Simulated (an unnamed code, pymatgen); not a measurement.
# Which functional reproduces the cell of ThSiO4 (Thorite)?, part 2 of 2

The experiment: a structure determination of ThSiO4 (Thorite) (doi:10.1107/S0567740878004951, 1978; from the Crystallography Open Database) gives coordinates of symmetry I4_1/amd and, in the standard setting, a = 7.1328 Å, c = 6.3188 Å; the temperature isn't stated. Of 2 other database entries left by a screen for date, conditions and known doubts (one for each paper, copies merged, outliers from papers on other subjects dropped), 2 agree within 0.3 % on the edges; their volumes differ by +0.3 to +0.4 %. The database also has entries of this formula in P2_1/c, which weren't examined. The calculations give a static lattice, without the thermal and zero-point expansion that the measured cell holds, so a cell somewhat smaller than measured can be the better one. How near does each level of theory come, and at what cost?

Plane-wave DFT relaxations.

So far, conv a (Å): step 2 (PBEsol, the base run) 7.13.

## 3. r2SCAN

Level of this step: DFT, r2SCAN, plane waves, PAW files of the set soft_1, scalar-relativistic, no spin, cell and ions relaxed at zero pressure, no thermal or zero-point expansion; PAW set soft_1 (unnamed code).

The meta-GGA r2SCAN adds the kinetic-energy density and is more flexible than a GGA; it wants a higher cutoff. The cutoff is 500 eV.

Contents of input.yaml:

```yaml
crystal:
  lattice:
    - [-3.5664, 3.5664, 3.1594]
    - [3.5664, -3.5664, 3.1594]
    - [3.5664, 3.5664, -3.1594]
  atoms:
    - { symbol: Th, position: [0.75, 0.25, 0.5] }
    - { symbol: Th, position: [0.0, 0.0, 0.0] }
    - { symbol: Si, position: [0.25, 0.75, 0.5] }
    - { symbol: Si, position: [0.5, 0.5, 0.0] }
    - { symbol: O, position: [0.1586, 0.3354, 0.8232] }
    - { symbol: O, position: [0.0854, 0.7622, 0.6768] }
    - { symbol: O, position: [0.5122, 0.3354, 0.1768] }
    - { symbol: O, position: [0.0854, 0.4086, 0.3232] }
    - { symbol: O, position: [0.5914, 0.9146, 0.6768] }
    - { symbol: O, position: [0.6646, 0.8414, 0.1768] }
    - { symbol: O, position: [0.2378, 0.9146, 0.3232] }
    - { symbol: O, position: [0.6646, 0.4878, 0.8232] }
kpoints:
  mp_grid: { grid: [6, 6, 6] }
scf:
  occupations: { method: fermi_dirac, width: 0.05 }
hamiltonian:
  xc: r2scan
  pseudopotentials: { kind: paw, paw: { folder: soft_1 } }
relax:
  f_tol: 0.01
  max_steps: 60
  cell: { stress_tol: 0.02 }
output:
  forces: true
  stress: true
```

Launch:

```
$ dft run input.yaml --threads 4 --pin off --max-ram 8192MiB --backend cpu --events-out ev --progress --plain --runs-dir out
```

Numbers of over 12 decimals in the logs are rounded to 6 here.

Output:

```text
[...]
Crystal: 12 atoms, lattice volume = 160.740 Å³
Basis set: ecut = 500 eV, 4119 PW (Γ), exchange–correlation on 180×180×180 points (64 copies of the dense FFT grid, shifted against one another)
Bands: 52, of which v1, the nominal top of the filled ones, is band 40 counted from 1 (39 counted from 0)
Symmetry: 16 space group operations
[...]
k-points: 30 of 216
[...]
- { symbol: O, position: [0.158555, 0.334799, 0.823756] }
    - { symbol: O, position: [0.084799, 0.761042, 0.676244] }
    - { symbol: O, position: [0.511042, 0.334799, 0.176244] }
    - { symbol: O, position: [0.084799, 0.408555, 0.323756] }
    - { symbol: O, position: [0.591445, 0.915201, 0.676244] }
    - { symbol: O, position: [0.665201, 0.841445, 0.176244] }
    - { symbol: O, position: [0.238958, 0.915201, 0.323756] }
    - { symbol: O, position: [0.665201, 0.488958, 0.823756] }
[key lines of the parts left out:]
SCF converged after 6 iterations
Free energy (F): -32348.827312 eV
Fermi energy:    10.048235 eV
P = ⅓ Tr σ = -0.0179 GPa (-0.179 kbar)
```

The job ended after 55 s (4 threads of Arm Neoverse V1, shared host; peak memory 1.1 GiB).

The PAW files were generated with PBE; the program regenerates their frozen core for this functional.

Conventional cell: a = 7.1510 Å (+0.26 %), c = 6.3277 Å (+0.14 %); volume 13.483 Å³ an atom.

r2SCAN: volume error +0.7 %, against -0.3 % for PBEsol; the edges move by 0.41 % at most.

## 4. PBEsol-D4

A dispersion term is added to PBEsol, to see how much it pulls the cell in. D4 scales its coefficients with the atomic charges, which D3 doesn't.

Changes to input.yaml since step 3:

```diff
@@ -23,4 +23,5 @@
 hamiltonian:
-  xc: r2scan
-  pseudopotentials: { kind: paw, paw: { folder: soft_1 } }
+  xc: pbesol
+  pseudopotentials: { kind: paw, paw: { folder: soft_1 }, xc_functional: pbe }
+  dispersion: d4
 relax:
```

Output:

```text
[...]
Crystal: 12 atoms, lattice volume = 160.740 Å³
Basis set: ecut = 420 eV, 3111 PW (Γ), exchange–correlation on 80×80×80 points (8 copies of the dense FFT grid, shifted against one another)
Bands: 52, of which v1, the nominal top of the filled ones, is band 40 counted from 1 (39 counted from 0)
Symmetry: 16 space group operations
[...]
k-points: 30 of 216
[...]
- { symbol: O, position: [0.155566, 0.333261, 0.822305] }
    - { symbol: O, position: [0.083261, 0.760955, 0.677695] }
    - { symbol: O, position: [0.510955, 0.333261, 0.177695] }
    - { symbol: O, position: [0.083261, 0.405566, 0.322305] }
    - { symbol: O, position: [0.594434, 0.916739, 0.677695] }
    - { symbol: O, position: [0.666739, 0.844434, 0.177695] }
    - { symbol: O, position: [0.239045, 0.916739, 0.322305] }
    - { symbol: O, position: [0.666739, 0.489045, 0.822305] }
[key lines of the parts left out:]
SCF converged after 5 iterations
Free energy (F): -31875.339479 eV
Fermi energy:    10.274518 eV
P = ⅓ Tr σ = -0.0040 GPa (-0.040 kbar)
```

Elapsed: 34 s, on 4 threads; peak memory 0.66 GiB.

Conventional cell: a = 7.1032 Å (-0.42 %), c = 6.2906 Å (-0.45 %); volume 13.225 Å³ an atom.

PBEsol-D4: volume error -1.3 %, against -0.3 % for PBEsol; the edges move by 0.38 % at most.

## 5. All runs together

```
      run  Δa (%)  Δc (%)     c/a  ΔV (%)  largest atom shift from the start (Å)  wall time
   PBEsol   -0.03   -0.27  0.8838    -0.3                                  0.015       34 s
   r2SCAN   +0.26   +0.14  0.8849    +0.7                                  0.006       55 s
PBEsol-D4   -0.42   -0.45  0.8856    -1.3                                  0.015       34 s
```

The measured c/a is 0.8859. Shifts are changes of fractional coordinates times the final cell. The unnamed code times are on 4 threads of Arm Neoverse V1, shared host.

## 6. Summary of results

| Property | Result |
| --- | --- |
| measured volume | 13.395 Å³ an atom |
| range over the levels shown, base settings | -1.3 to +0.7 % |
| a, PBEsol | 7.1303 Å (measured 7.1328 Å) |
| c, PBEsol | 6.3020 Å (measured 6.3188 Å) |

What this shows: Among the levels shown here at base settings, nearest the measured volume is PBEsol (-0.3 %) and furthest PBEsol-D4 (-1.3 %). Thermal and zero-point motion add to the measured volume, from a few tenths of a percent in stiff or open networks to a few percent in soft salts, soft metals and crystals of the lightest elements, and a static lattice lacks it, so the fair target lies somewhat below the measured value, by an amount that wasn't calculated. The other entries differ from the reference by up to 0.4 % in volume. The order among levels that lie close together is therefore not settled, and convergence was looked at for the base level at most. Dispersion changes the volume by -0.9 points in PBEsol-D4. No denser mesh or higher cutoff was run at the base level, so convergence in that isn't shown. Entries of lower symmetry may be the phase that is stable on cooling, which a static calculation would prefer. No run shown here has spin-orbit coupling, which can matter for elements this heavy. Among the unnamed-code levels shown, wall times run from 34 s (PBEsol-D4) to 55 s (r2SCAN); they depend on the number of relaxation steps and on a shared host as well as on the functional. The series held 1 more run that this account leaves out. A further level at base settings is among them, so «nearest», «furthest» and the ranges hold for the levels shown alone.

[Logs are printed without paths, hosts, clocks, repeated set-up lines and the standing remarks that a program may print on its own settings, such as how far it seeks lower states.]

[Hosts, paths, dates, database ids (printed as entryN), source tags and the programs' standing remarks are cut or masked in the printed files.]

[Quantum ESPRESSO's closing line is left out.]
